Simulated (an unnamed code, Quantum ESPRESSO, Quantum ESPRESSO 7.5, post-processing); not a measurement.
## Pb(110), 7 layers: vacuum level and surface dipole

Aim: the work function of each face of Pb(110), 7 layers, and how it moves with functional, pseudopotentials and boundary condition.

Main program and level: Quantum ESPRESSO 7.5; plane-wave DFT, PBE, GBRV ultrasoft pseudopotentials (geometry and cross-check by the unnamed code with PAW datasets; geometry under PBE).

The experiments to compare with:

“Anisotropic work function of elemental crystals” (2019, arxiv:1902.07811) quotes from earlier work for Pb (polycrystalline sample, no single face): work function, loosely compared (polycrystalline sample, no single face) 4.25 eV.

### Step 1. The starting structure

The cell holds 7 atoms: 7 Pb. Its edges and angles: a = 4.950 Å, b = 3.500 Å, c = 26.501 Å, α = 90.0°, β = 90.0°, γ = 90.0°. It derives from Pb. Vacuum lies along c.

### Step 2. Geometry from the unnamed code

A relaxation in the unnamed code fixes the structure of this slab for the runs on it.

The input, input.yaml:

```yaml
crystal:
  lattice:
    - [4.95, 0.0, 0.0]
    - [0.0, 3.5001785669, 0.0]
    - [0.0, 0.0, 26.5005357006]
  atoms:
    - { symbol: Pb, position: [0.0, 0.0, 0.3018806899] }
    - { symbol: Pb, position: [0.5, 0.5, 0.3679204599] }
    - { symbol: Pb, position: [0.0, 0.0, 0.43396023] }
    - { symbol: Pb, position: [0.5, 0.5, 0.5] }
    - { symbol: Pb, position: [0.0, 0.0, 0.56603977] }
    - { symbol: Pb, position: [0.5, 0.5, 0.6320795401] }
    - { symbol: Pb, position: [0.0, 0.0, 0.6981193101] }
kpoints:
  mp_grid: { grid: [6, 8, 1] }
hamiltonian:
  xc: pbe
scf:
  occupations: { method: fermi_dirac, width: 0.1 }
  convergence: { dr2_threshold: 1.0e-08 }
efield:
  axis: 3
  dipole_correction: true
  ramp_position: 0.97
  ramp_width: 0.04
relax:
  f_tol: 0.01
  constraints: [{ sites: [2, 3, 4] }]
output:
  write_potential: true
  write_density: true
  volumetric_format: npy
```

The run is started by

```bash
$ dft run input.yaml --threads 4 --pin off --max-ram 8192MiB --backend cpu --events-out ev --progress --plain --runs-dir out
```

The runs that follow: self-consistent run; potential by pp.x; planar and running averages; density by pp.x; projected density of states; self-consistent run: open boundaries by the effective screening medium; SCF with pw.x: vdW-DF-cx, GBRV ultrasoft; self-consistent run: PBE, SPMS norm-conserving; ground state: PBE, SSSP efficiency; electrostatic potential; all levels side by side; SCF with pw.x, with K_POINTS = [3, 4, 1]; SCF with pw.x, with input_dft = pbe96; the arithmetic. Settings of the main run: cutoff 40 Ry, smearing, Marzari-Vanderbilt smearing, smearing width 0.02 Ry, SCF threshold 1.00e-7 Ry, gbrv-pbe-1.5 potentials, 6×8×1 k-mesh.

What does the calculation give for the work function of the upper face, PBE, GBRV; and work function of the lower face, PBE, GBRV?

At the first level (PBE, GBRV ultrasoft) the work function comes to 3.71 eV on both faces. ESM differs from the periodic treatment by +3 meV on the upper face and +3 meV on the lower. Over the levels tried the upper face spans 3.71 eV (QE PBE SSSP efficiency, periodic) to 3.72 eV (unnamed-code PBE PAW, sawtooth).

| Property | Result |
| --- | --- |
| work function of the upper face, PBE, GBRV | 3.71 eV |
| work function of the lower face, PBE, GBRV | 3.71 eV |
| upper face by ESM | 3.71 eV |
| upper face by the unnamed code | 3.72 eV |

Quantum ESPRESSO and the unnamed code give 3.71 and 3.72 eV for the upper face, which agree. The unnamed code ran with Fermi-Dirac smearing of 0.1 eV against cold smearing of 0.02 Ry, which alone can move a level by some tens of meV. With 6×8 points and so few layers the values hold to some 0.05 to 0.1 eV. The slab is cut at a tabulated measured bulk lattice constant, given to two decimals. Spin-orbit coupling is left out; depending on the atoms that carry the levels of interest, it can split and shift them by tenths of an eV to an eV or more.

Calculation against experiment:

```
                                                                     quantity  measured      QE PBE GBRV  QE PBE GBRV, ESM bc1      QE PBE SPMS  QE PBE SSSP efficiency  unnamed PBE PAW
work function, loosely compared (polycrystalline sample, no single face) (eV)      4.25  3.71 (-0.54 eV)       3.71 (-0.54 eV)  3.71 (-0.54 eV)         3.71 (-0.54 eV)  3.72 (-0.53 eV)
```

Measured values from arxiv:1902.07811 (2019).

Verdict: For the work function, set beside that of the polycrystal,, of the levels listed nearest comes unnamed-code PBE PAW (-0.53 eV) and farthest QE PBE SSSP efficiency (-0.54 eV). A polycrystal averages over faces, so this is a loose comparison.

Measured cost (Pb, 7 atoms), on shared hosts:

| program | run | level | k-mesh | cutoff | hardware | runs | wall time |
| --- | --- | --- | --- | --- | --- | --- | --- |
| unnamed code | relaxation of atoms | PBE | 6×8×1 | 420 eV | 4 threads of Intel Xeon Platinum 8259CL at 2.50GHz (Skylake/Cascade Lake) | 1 | 66 s |

Each time is that of one step.

[Logs are printed without paths, hosts, clocks, repeated set-up lines and the standing remarks that a program may print on its own settings, such as how far it seeks lower states.]

[Hosts, paths, dates, database ids (printed as entryN), source tags and the programs' standing remarks are cut or masked in the printed files.]

[Maps of the electrostatic potential energy from the unnamed code leave out the sawtooth potential of an applied field or a dipole correction, so their vacuum need not be flat; planar profiles and work functions include it.]
